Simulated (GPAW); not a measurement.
## K2Te (Fm-3m): G0W0 on several meshes in GPAW

Aim: the GW shift of K2Te (Fm-3m) against the k mesh.

Method: LDA and many-body steps on it, plane waves, in GPAW 26.7.0.

Most raw output is cut from this account.

The database entry behind the starting cell differs from later determinations by our own check (0.1 to 0.3 % short, probably kX units), so it need not match the best structure at ambient conditions.

## Step 1: The starting structure

Symmetry: Fm-3m, No. 225, cubic system. Conventional cell: a = 8.152 Å, b = 8.152 Å, c = 8.152 Å, α = 90.00°, β = 90.00°, γ = 90.00°. Nearest to K lie 4 Te at 3.53 Å. Nearest to Te lie 8 K at 3.53 Å. Farther neighbours and most contacts between anions are not listed.

Coordinates:

```cif
data_structure
_symmetry_space_group_name_H-M 'Fm-3m'
_symmetry_Int_Tables_number 225
_cell_length_a 8.1520
_cell_length_b 8.1520
_cell_length_c 8.1520
_cell_angle_alpha 90.000
_cell_angle_beta 90.000
_cell_angle_gamma 90.000
_cell_volume 541.74
loop_
_atom_site_label
_atom_site_type_symbol
_atom_site_symmetry_multiplicity
_atom_site_Wyckoff_symbol
_atom_site_fract_x
_atom_site_fract_y
_atom_site_fract_z
_atom_site_occupancy
K1 K 8 c 0.25000 0.75000 0.75000 1
Te1 Te 4 a 0.00000 0.00000 0.00000 1
```

The cell and positions come from the Crystallography Open Database and are kept as given unless a step says otherwise. Spin-orbit coupling is left out unless a step names it.

## Step 2: Empty states on the mesh, 2×2×2 mesh, 465 bands

This step: GPAW 26.7.0; DFT, LDA, plane waves, PAW.

The sums over transitions need many empty states on a uniform mesh; this step solves for them.

Input file run.py:

```python
import json
import numpy as np
from gpaw.mpi import world
from gpaw import GPAW

calc = GPAW('gs.gpw').fixed_density(kpts={'size': (2, 2, 2), 'gamma': True},
    parallel={'domain': 1, 'band': 1},
    txt='nscf.txt')
calc.diagonalize_full_hamiltonian(nbands=465)
calc.write('full.gpw', mode='all')
res = {}
kpts = calc.get_ibz_k_points()
res['kpts'] = kpts
res['eigenvalues'] = [calc.get_eigenvalues(kpt=k) for k in range(len(kpts))]
res['n_electrons'] = calc.get_number_of_electrons()

if world.rank == 0:
    with open('result.json', 'w') as f:
        json.dump(res, f, default=lambda x: x.tolist())
```

On the command line:

```bash
$ mpirun -n 3 gpaw python run.py
```

Run time: 31 s. Hardware: 3 MPI ranks of Arm Neoverse V1, shared host; peak memory 2.1 GiB; 92 s of CPU time.

This step gave:

* gap: 1.971 eV
* k of the valence top: 0.5, 0.5, 0.5
* k of the conduction bottom: 0, 0, 0
* least direct gap: 2.027 eV
* k points computed: 3
* lowest point of the top converged band, above the valence top: 123.9723 eV

On this mesh the gap is 1.971 eV.

## Step 3: 2×2×2

G0W0 replaces the xc potential by the self-energy, built once from these orbitals. Only a window of levels is corrected, while the sums run over the empty bands that the input names.

This step: G0W0 on LDA, plane waves, PAW.

Input file run.py:

```python
import json
import numpy as np
from gpaw.mpi import world
from gpaw.response.g0w0 import G0W0

gw = G0W0('full.gpw',
    filename='gw',
    kpts=[0, 2],
    bands=(10, 14),
    ecut=39,
    nbands=74,
    integrate_gamma='WS',
    ppa=True)
gw.calculate()
res = {mode: {k: v for k, v in r.items() if k != 'sigma_eskwn'}
       for mode, r in gw.all_results.items()}

if world.rank == 0:
    with open('result.json', 'w') as f:
        json.dump(res, f, default=lambda x: x.tolist())
```

On the command line:

```bash
$ mpirun -n 4 gpaw python run.py
```

The job ended after 7.3 s (4 MPI ranks; peak memory 1.3 GiB; 29 s of CPU time).

This step gave:

* G0W0 gap on the points computed: 3.245 eV
* least direct G0W0 gap on the computed points: 3.303 eV
* Z at the valence top: 0.8017
* Z at the conduction bottom: 0.8324
* starting gap on the mesh: 1.971 eV
* k of the valence top: 0.5, 0.5, 0.5
* k of the conduction bottom: 0, 0, 0

The gap on the mesh goes from 1.97 eV to 3.24 eV, a correction of +1.27 eV.

## Step 4: Empty states on the mesh, 4×4×4 mesh, 84 bands

This step: DFT, LDA, plane waves, PAW.

Input file run.py:

```python
import json
import numpy as np
from gpaw.mpi import world
from gpaw import GPAW

calc = GPAW('gs.gpw').fixed_density(kpts={'size': (4, 4, 4), 'gamma': True},
    nbands=98,
    convergence={'bands': 84},
    txt='nscf.txt')
calc.write('full.gpw', mode='all')
res = {}
kpts = calc.get_ibz_k_points()
res['kpts'] = kpts
res['eigenvalues'] = [calc.get_eigenvalues(kpt=k) for k in range(len(kpts))]
res['n_electrons'] = calc.get_number_of_electrons()

if world.rank == 0:
    with open('result.json', 'w') as f:
        json.dump(res, f, default=lambda x: x.tolist())
```

On the command line:

```bash
$ mpirun -n 4 gpaw python run.py
```

The job ended after 19 s (4 MPI ranks; peak memory 0.81 GiB).

Numbers from this step:

- gap: 1.971 eV
- k of the valence top: 0.5, 0.5, 0.5
- k of the conduction bottom: 0, 0, 0
- least direct gap: 2.027 eV
- k points computed: 8
- lowest point of the top converged band, above the valence top: 33.61 eV

On this mesh the gap is 1.971 eV.

## Step 5: 4×4×4

This step: G0W0 on LDA, plane waves, PAW.

Input file run.py:

```python
import json
import numpy as np
from gpaw.mpi import world
from gpaw.response.g0w0 import G0W0

gw = G0W0('full.gpw',
    filename='gw',
    kpts=[0, 7],
    bands=(10, 14),
    ecut=39,
    nbands=74,
    integrate_gamma='WS',
    ppa=True)
gw.calculate()
res = {mode: {k: v for k, v in r.items() if k != 'sigma_eskwn'}
       for mode, r in gw.all_results.items()}

if world.rank == 0:
    with open('result.json', 'w') as f:
        json.dump(res, f, default=lambda x: x.tolist())
```

On the command line:

```bash
$ mpirun -n 4 gpaw python run.py
```

It took 33 s on 4 MPI ranks; peak memory 1.4 GiB.

This step gave:

```
G0W0 gap on the points computed              : 3.163 eV
least direct G0W0 gap on the computed points : 3.212 eV
Z at the valence top                         : 0.8020
Z at the conduction bottom                   : 0.8398
starting gap on the mesh                     : 1.971 eV
k of the valence top                         : 0.5, 0.5, 0.5
k of the conduction bottom                   : 0, 0, 0
```

Against G0W0 in GPAW (2×2×2 mesh, 74 bands, screening to 39 eV, Godby-Needs plasmon pole), the gap moves by −0.082 eV.

## Step 6: The runs together

Times are wall times on 4 MPI ranks of Arm Neoverse V1, shared host, good to a factor of about two.

```tsv
run	mesh	bands	screening cutoff (eV)	DFT gap (eV)	gap on the mesh (eV)	direct (eV)	time
2×2×2	2×2×2	74	39	1.971	3.245	3.303	7.3 s
4×4×4	4×4×4	74	39	1.971	3.163	3.212	33 s
```

## Step 7: What came out

| Item | Value |
| --- | --- |
| 2×2×2 | 3.245 eV |
| 4×4×4 | 3.163 eV |
| known limits | not at the basis limit; no spin-orbit coupling; coarse k mesh |

What this shows: 4×4×4: −0.082 eV against 2×2×2. Bands and cutoff are finite, so the gap is not at the basis limit. The miss can reach some tenths of an eV and take either sign; the mesh is an error of its own. These stock PAW sets were not made for GW; the filled d or f shell of Te lies in the frozen core, which bears on start and correction. In the G0W0 runs levels were corrected at 2 k points alone, so a gap called «on the mesh» is the least over those, and an edge elsewhere would be missed. The 2×2×2 mesh is coarse for this cell, which bears on the long-range parts of exchange and screening. Mesh or cutoff lie under what a gap needs, so these runs test behaviour and cost; their gaps are not to be quoted. The many-body steps are scalar-relativistic: spin-orbit coupling is not in them.

[Paths, hosts, dates, memory and timing lines, banners, echoed tables and standing remarks are left out of the program output.]

[Logs are printed without paths, hosts, clocks, repeated set-up lines and the standing remarks that a program may print on its own settings, such as how far it seeks lower states.]

[Runs of the session that timed out or met a known fault of the program may be left out.]

[Hosts, paths, dates, database ids (printed as entryN), source tags and the programs' standing remarks are cut or masked in the printed files.]
